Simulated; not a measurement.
**Changed inputs in constrained RPA: LiVSe2 (P-3m1)**

Aim: hold the target of a cRPA run on LiVSe2 (P-3m1) and move one thing at a time.

Program: an electronic-structure code. Level of theory: constrained RPA on LDA, plane waves, PAW. Results are calculated unless marked as measured.

## Step 1: Starting point

The structure is trigonal, space group P-3m1 (No. 164). Conventional cell: a = 3.534 Å, b = 3.534 Å, c = 6.459 Å, α = 90.00°, β = 90.00°, γ = 120.00°. Nearest to Li lie 6 Se at 2.67 Å. Nearest to V lie 6 Se at 2.54 Å. Se has 3 V at 2.54 Å and 3 Li at 2.67 Å nearest. Farther neighbours and most contacts between anions are not listed.

The cell and positions are those that the Materials Project relaxed with its own functionals (PBE, PBE+U or r2SCAN), kept fixed. The default PAW set here is soft_2. Its files were made with PBE.

## Step 2: Base: V t2g, bands v1 to c2, 6×6×4 mesh, medium accuracy

Constrained RPA screens the interaction with every transition except those inside the target bands, which a later many-body model would treat itself.

The input, input.yaml:

```yaml
crystal:
  lattice:
    - [2.49907485, -1.0e-08, -2.49907488]
    - [-2.49907485, 2.49907488, 1.0e-08]
    - [3.72919722, 3.72919717, 3.72919717]
  atoms:
    - { symbol: Li, position: [0.0, 0.0, 0.5] }
    - { symbol: V, position: [0.0, 0.0, 0.0] }
    - { symbol: Se, position: [0.33333333, 0.66666667, 0.233269] }
    - { symbol: Se, position: [0.66666667, 0.33333333, 0.766731] }
kpoints:
  mp_grid: { grid: [12, 12, 4] }
hamiltonian:
  xc: lda
scf:
  occupations: { method: gaussian, width: 0.08 }
  n_extra_bands: 19
  max_iter: 150
output:
  crpa:
    kmesh: [6, 6, 4]
    target_bands: [v1, c2]
    projections: [{ species: V, l: d, shell: 3, orbitals: [dxz, dyz, dxy] }]
  local_orbitals:
    kmesh: [6, 6, 4]
    orbitals: [{ species: V, l: d, shell: 3, orbitals: [dxz, dyz, dxy] }]
    window: { bands: [v1, c2] }
    seedname: lo
```

The run is started by

```
dft run input.yaml --threads 4 --pin off --max-ram 9216MiB --backend cpu --events-out ev --progress --plain --runs-dir out
```

Numbers of over 12 decimals in the logs are rounded to 6 here.

Output:

```text
scf.n_extra_bands = 19 over 24 filled bands (N_el = 48.0): the run solves 43 bands
Engine: dft, aarch64-unknown-linux-gnu
Pseudopotentials: kind: paw
Pseudopotential: Li, paw, valence charge 3, recommended cutoff 420 eV (normal), Li.paw
Pseudopotential: V, paw, valence charge 13, recommended cutoff 420 eV (normal), V.paw
Pseudopotential: Se, paw, valence charge 16, recommended cutoff 420 eV (normal), Se.paw
Functional definition: SPW92
  exchange = slater_x
  correlation = pw_c
Crystal: 4 atoms, lattice volume = 69.871 Å³
Basis set: ecut = 420 eV, 1335 PW (Γ)
Bands: 43, of which v1, the nominal top of the filled ones, is band 24 counted from 1 (23 counted from 0)
Symmetry: 12 space group operations
Space group: P-3m1 (ITA 164), of the structure as read, at distance tolerance 4.1e-5 Å
k-points: 69 of 576
Non-local potential: Li, projectors of the file, l = 0: 3, l = 1: 2, l = 2: 1
Non-local potential: V, projectors of the file, l = 0: 3, l = 1: 2, l = 2: 3, l = 3: 1
Non-local potential: Se, projectors of the file, l = 0: 2, l = 1: 2, l = 2: 3, l = 3: 1
PAW form: soft (Blöchl's): semilocal exchange-correlation on the pseudo side does not see the compensation charge
PAW frozen core: V, regenerated for the run's functional, and the local potential with it (the file was generated under x = pbe(κ = 0.804, μ = 0.219515), c = pbe(β = 0.066725))
PAW frozen core: Se, regenerated for the run's functional, and the local potential with it (the file was generated under x = pbe(κ = 0.804, μ = 0.219515), c = pbe(β = 0.066725))
PAW one-centre angular grid: Li, 110 points (default); XC on 64 Gauss nodes
PAW one-centre angular grid: V, 590 points (default); XC on 64 Gauss nodes
PAW one-centre angular grid: Se, 590 points (default); XC on 64 Gauss nodes
Initial density: superposition of atomic densities (neutral atoms: chi_scale 0, normalization atom), corrected by the library's trained network
Initial wavefunctions: pseudopotential atomic-orbital guess
Functional: x = slater, c = lda
SCF iter   1: F=—  HF=-13832.188481 eV  |F-HF|=—  |Δ(HF+E_count)|=         —  Δρ=6.92e-3  dr2=1.13e-2  ethr=1.77e-3  ⟨swp⟩=5.1  Hψ=11607  notcnv=0  defer=424
preconditioner: auto → Kerker (q_TF=auto, 2.563 Å⁻¹)  [metal: Δε(μ)=0.012 eV  Ē_g=14.165 eV  σ=0.080 eV  W_gap=0.09  n_scr=22 (ndim 8)  ℏωp=18.8 eV  f_vac=0.004  D(μ)=1.89/eV (n_scr^D=10)]
SCF iter   2: F=—  HF=-13832.182148 eV  |F-HF|=—  |Δ(HF+E_count)|=   6.33e-3  Δρ=3.08e-3  dr2=3.12e-3  ethr=2.36e-5  ⟨swp⟩=2.3  Hψ=4475  notcnv=0  defer=525
SCF iter   3: F=—  HF=-13832.181105 eV  |F-HF|=—  |Δ(HF+E_count)|=   1.04e-3  Δρ=1.07e-3  dr2=8.10e-4  ethr=6.50e-6  ⟨swp⟩=2.0  Hψ=2269  notcnv=0  defer=525
[...]
SCF 1 converged in 8 iterations: F = -13832.181026 eV  dr2 = 1.54e-8
[...]
NSCF: frozen V_eff on 27 k-points
NSCF: frozen V_eff on 24 k-points
[...]
cRPA screening: q 1/144
cRPA screening: q 2/144
cRPA screening: q 4/144 (q-point 3)
cRPA screening: q 5/144
cRPA screening: q 11/144 (q-point 6)
cRPA screening: q 17/144 (q-point 7)
cRPA screening: q 23/144 (q-point 8)
cRPA screening: q 29/144 (q-point 9)
cRPA screening: q 35/144 (q-point 10)
cRPA screening: q 41/144 (q-point 11)
cRPA screening: q 47/144 (q-point 12)
[...]
cRPA screening: q 125/144 (q-point 36)
cRPA screening: q 137/144 (q-point 57)
cRPA screening: q 139/144 (q-point 58)
cRPA screening: q 143/144 (q-point 59)
SCF converged after 8 iterations
Free energy (F): -13832.181026 eV
Harris-Foulkes:  -13832.181026 eV  (|F-HF|=6.26e-9)
Internal energy: -13832.174792 eV  (E = F + TS)
E sigma→0 (E₀):  -13832.177909 eV
Entropy (-TS):   -0.006235 eV (-1.559 meV/atom)
Fermi energy:    10.192162 eV
--- Per-component energies (eV) ---
  E_band       = -1023.677171
  E_kinetic    = 596.907067
  E_local      = -6390.740729  (includes V_loc(G=0)·N_el)
  E_nonlocal   = -1251.750519
  E_hartree    = 3090.809328
  E_xc         = -348.051218
  E_vxc        = -376.914925  (∫ρ·V_xc dr)
  E_paw        = -4734.017207  (= ΣΔE_a)
  E_vpaw       = 217.201357  (= ΣTr[D̂ρ^β])
  E_aug_tail   = -0.001077  (compensation charges beyond the density's cutoff)
  E_ewald      = -4800.111311
  E_core_change = 4.780874  (= ΣΔE_core)
  E_smearing   = -0.006235  (= −TS)
  E_closure    = -0.000000  (closes the sum)
  Σ components = -13832.181026   (vs F -13832.181026, Δ=0.00e0)
--- Band table (eV; the first three rows and the last of 69) ---
  k-point 0: bands = [... 20 lower, 8.5279, 9.6973, 9.6973, 9.8001, 9.8001, 9.8034, 12.4450, 12.4450, ... 15 higher]
  k-point 1: bands = [... 20 lower, 7.5005, 9.6610, 9.6610, 9.7950, 9.7950, 10.1767, 12.5089, 12.5089, ... 15 higher]
  k-point 2: bands = [... 20 lower, 7.2173, 9.6296, 9.6296, 9.7852, 9.7852, 10.3225, 12.5745, 12.5745, ... 15 higher]
  k-point 68: bands = [... 20 lower, 6.1125, 6.9891, 6.9891, 10.3348, 10.3348, 10.3630, 12.1830, 12.1830, ... 15 higher]
--- cRPA (band scheme, projected local orbitals): target bands 24..26 (1-based), 3 Wannier function(s), 6×6×4 mesh, 52 bands' worth read of 57 solved, ecut_chi 136.0 eV, v(q+G=0) probe_charge, pair densities all_electron ---
  bands read: the sum over 52 bands ends inside a degenerate multiplet in 4 slots, whose members it reads at an even weight; the widest, k=56: bands 52 to 53 (counted from 1) at 1/2 each
  χ-basis size per q: N_G = 245..264
  window electrons = 2.0000, filled by tetrahedron_uncorrected; constrained ε̄⁻¹(q = 0, 0) head = 0.072735; min gauge Gram eig = 0.6366
  Kanamori averages over each shell's own Wannier functions (sites counted from 0, functions from 1):
    Site 1, 3D, 3 of 5 d orbitals (Wannier functions 1, 2, 3; wannier90's mr 2, 3, 5):
      screened: U = 1.7945 eV, U' = 1.1170 eV, J = 0.3265 eV
      screened, to within: U = 3.5e-3 eV, U' = 3.5e-3 eV, J = 8.4e-4 eV
      bare: V = 13.6704 eV, V' = 12.7036 eV, J = 0.4642 eV
  Hermiticity witness max|P − P†| over intra, direct and exchange elements: 3.55e-15 eV (screened), 1.11e-24 eV (bare)
  Reality witness max|Im| over intra, direct and exchange elements: 9.71e-20 eV (screened), 2.43e-19 eV (bare)
```

Elapsed: 4.5 min, on 4 threads of Arm Neoverse V1, shared host; peak memory 0.73 GiB.

Numbers from this step:

* U: 1.794 eV
* U prime (inter-orbital): 1.117 eV
* J: 0.3265 eV
* bare V: 13.67 eV
* bare J: 0.4642 eV
* stated bound on U: 0.003493 eV
* U over bare V: 0.1313
* electrons in the window: 2
* head of the constrained inverse dielectric matrix: 0.07274
* least eigenvalue of the projection's overlap: 0.6366
* target functions: 3
* bands in the sums: 52
* r.m.s. miss of the model bands: 0.04719 eV
* width of the target bands: 1.908 eV
* weight of the projected orbitals in the window: 0.8621

On the V t2g shell, screening brings the on-site interaction from 13.7 eV down to U = 1.79 eV.

## Step 3: Changed: 6×6×2 mesh

input.yaml, the sections that differ from step 2:

```yaml
output:
  crpa:
    kmesh: [6, 6, 2]
    target_bands: [v1, c2]
    projections: [{ species: V, l: d, shell: 3, orbitals: [dxz, dyz, dxy] }]
# crystal, kpoints, hamiltonian, scf: as in step 2
```

Output:

```text
[...]
Crystal: 4 atoms, lattice volume = 69.871 Å³
Basis set: ecut = 420 eV, 1335 PW (Γ)
Bands: 43, of which v1, the nominal top of the filled ones, is band 24 counted from 1 (23 counted from 0)
Symmetry: 12 space group operations
[...]
k-points: 69 of 576
[...]
SCF iter   1: F=—  HF=-13832.188481 eV  |F-HF|=—  |Δ(HF+E_count)|=         —  Δρ=6.92e-3  dr2=1.13e-2  ethr=1.77e-3  ⟨swp⟩=5.1  Hψ=11607  notcnv=0  defer=424
[...]
SCF iter   8: F=-13832.181026 eV  HF=-13832.181026 eV  |F-HF|=6.26e-9  |Δ(HF+E_count)|=   1.90e-8  Δρ=3.78e-6  dr2=1.54e-8  ethr=2.08e-10  ⟨swp⟩=2.6  Hψ=6106  notcnv=0
SCF 1 converged in 8 iterations: F = -13832.181026 eV  dr2 = 1.54e-8
[...]
NSCF: frozen V_eff on 14 k-points
[...]
cRPA screening: q 1/72
cRPA screening: q 2/72
cRPA screening: q 3/72
cRPA screening: q 9/72 (q-point 4)
cRPA screening: q 15/72 (q-point 5)
[...]
SCF converged after 8 iterations
Free energy (F): -13832.181026 eV
[...]
Internal energy: -13832.174792 eV  (E = F + TS)
E sigma→0 (E₀):  -13832.177909 eV
Entropy (-TS):   -0.006235 eV (-1.559 meV/atom)
Fermi energy:    10.192162 eV
[...]
--- Band table (eV; the first three rows and the last of 69) ---
  k-point 0: bands = [... 20 lower, 8.5279, 9.6973, 9.6973, 9.8001, 9.8001, 9.8034, 12.4450, 12.4450, ... 15 higher]
  k-point 1: bands = [... 20 lower, 7.5005, 9.6610, 9.6610, 9.7950, 9.7950, 10.1767, 12.5089, 12.5089, ... 15 higher]
  k-point 2: bands = [... 20 lower, 7.2173, 9.6296, 9.6296, 9.7852, 9.7852, 10.3225, 12.5745, 12.5745, ... 15 higher]
  k-point 68: bands = [... 20 lower, 6.1125, 6.9891, 6.9891, 10.3348, 10.3348, 10.3630, 12.1830, 12.1830, ... 15 higher]
[...]
χ-basis size per q: N_G = 245..264
[...]
Site 1, 3D, 3 of 5 d orbitals (Wannier functions 1, 2, 3; wannier90's mr 2, 3, 5):
      screened: U = 1.7997 eV, U' = 1.1218 eV, J = 0.3268 eV
      screened, to within: U = 3.5e-3 eV, U' = 3.5e-3 eV, J = 8.4e-4 eV
      bare: V = 13.6925 eV, V' = 12.7261 eV, J = 0.4642 eV
[...]
```

Wall time 84 s (4 threads); peak memory 0.61 GiB; 5.4 min of CPU time.

Numbers from this step:

| Quantity | Value |
| --- | --- |
| U | 1.800 eV |
| U prime (inter-orbital) | 1.122 eV |
| J | 0.3268 eV |
| bare V | 13.69 eV |
| bare J | 0.4642 eV |
| stated bound on U | 0.003477 eV |
| U over bare V | 0.1314 |
| electrons in the window | 2.000 |
| head of the constrained inverse dielectric matrix | 0.06958 |
| least eigenvalue of the projection's overlap | 0.6420 |
| target functions | 3 |
| bands in the sums | 52 |
| width of the target bands | 1.908 eV |
| weight of the projected orbitals in the window | 0.8621 |

On the V t2g shell, screening brings the on-site interaction from 13.7 eV down to U = 1.80 eV.

## Step 4: Changed: 3×3×2 mesh

input.yaml: that of step 3 with these lines changed.

```diff
@@ -20,3 +20,3 @@
   crpa:
-    kmesh: [6, 6, 2]
+    kmesh: [3, 3, 2]
     target_bands: [v1, c2]
```

Output:

```text
[...]
Crystal: 4 atoms, lattice volume = 69.871 Å³
Basis set: ecut = 420 eV, 1335 PW (Γ)
Bands: 43, of which v1, the nominal top of the filled ones, is band 24 counted from 1 (23 counted from 0)
Symmetry: 12 space group operations
[...]
k-points: 69 of 576
[...]
k-point 68: bands = [... 20 lower, 6.1125, 6.9891, 6.9891, 10.3348, 10.3348, 10.3630, 12.1830, 12.1830, ... 15 higher]
[...]
χ-basis size per q: N_G = 246..264
[...]
Site 1, 3D, 3 of 5 d orbitals (Wannier functions 1, 2, 3; wannier90's mr 2, 3, 5):
      screened: U = 1.6987 eV, U' = 0.9947 eV, J = 0.3408 eV
      screened, to within: U = 3.7e-3 eV, U' = 3.7e-3 eV, J = 8.7e-4 eV
      bare: V = 14.1623 eV, V' = 13.1700 eV, J = 0.4774 eV
[...]
[key lines of the parts left out:]
SCF converged after 8 iterations
Free energy (F): -13832.181026 eV
Fermi energy:    10.192162 eV
```

Wall time 15 s (4 threads); peak memory 0.52 GiB.

This step gave:

| Property | Result |
| --- | --- |
| U | 1.699 eV |
| U prime (inter-orbital) | 0.9947 eV |
| J | 0.3408 eV |
| bare V | 14.16 eV |
| bare J | 0.4774 eV |
| stated bound on U | 0.003657 eV |
| U over bare V | 0.1199 |
| electrons in the window | 2.000 |
| head of the constrained inverse dielectric matrix | 0.03161 |
| least eigenvalue of the projection's overlap | 0.6935 |
| target functions | 3 |
| bands in the sums | 52 |
| width of the target bands | 1.908 eV |
| weight of the projected orbitals in the window | 0.8621 |

On the V t2g shell, screening brings the on-site interaction from 14.2 eV down to U = 1.70 eV.

## Step 5: Changed: smooth pair densities

input.yaml: that of step 4 with these lines changed.

```diff
@@ -20,4 +20,5 @@
   crpa:
-    kmesh: [3, 3, 2]
+    kmesh: [6, 6, 4]
     target_bands: [v1, c2]
     projections: [{ species: V, l: d, shell: 3, orbitals: [dxz, dyz, dxy] }]
+    pair_densities: pseudo
```

Output:

```text
[...]
Crystal: 4 atoms, lattice volume = 69.871 Å³
Basis set: ecut = 420 eV, 1335 PW (Γ)
Bands: 43, of which v1, the nominal top of the filled ones, is band 24 counted from 1 (23 counted from 0)
Symmetry: 12 space group operations
[...]
k-points: 69 of 576
[...]
χ-basis size per q: N_G = 245..264
[...]
Site 1, 3D, 3 of 5 d orbitals (Wannier functions 1, 2, 3; wannier90's mr 2, 3, 5):
      screened: U = 1.8096 eV, U' = 1.1128 eV, J = 0.3356 eV
      screened, to within: U = 5.0e-3 eV, U' = 5.0e-3 eV, J = 7.1e-4 eV
      screened, sum over states alone: U = 1.9290 eV, U' = 1.0904 eV, J = 0.4028 eV
      bare: V = 13.6704 eV, V' = 12.7036 eV, J = 0.4642 eV
[...]
[key lines of the parts left out:]
SCF converged after 8 iterations
Free energy (F): -13832.181026 eV
Fermi energy:    10.192162 eV
```

Run time: 4.4 min. Hardware: 4 threads; peak memory 0.66 GiB; 17 min of CPU time.

This step gave:

```
U                                                 : 1.810 eV
U prime (inter-orbital)                           : 1.113 eV
J                                                 : 0.3356 eV
bare V                                            : 13.67 eV
bare J                                            : 0.4642 eV
stated bound on U                                 : 0.004923 eV
U over bare V                                     : 0.1324
electrons in the window                           : 2
head of the constrained inverse dielectric matrix : 0.07276
least eigenvalue of the projection's overlap      : 0.6366
target functions                                  : 3
bands in the sums                                 : 52
width of the target bands                         : 1.908 eV
weight of the projected orbitals in the window    : 0.8621
```

On the V t2g shell, screening brings the on-site interaction from 13.7 eV down to U = 1.81 eV.

[end of part 1 of 2]

[Paths, hosts, dates, memory and timing lines, banners, echoed tables and standing remarks are left out of the program output.]

[Logs are printed without paths, hosts, clocks, repeated set-up lines and the standing remarks that a program may print on its own settings, such as how far it seeks lower states.]

[Runs of the session that timed out or met a known fault of the program may be left out.]

[Hosts, paths, dates, database ids (printed as entryN), source tags and the programs' standing remarks are cut or masked in the printed files.]
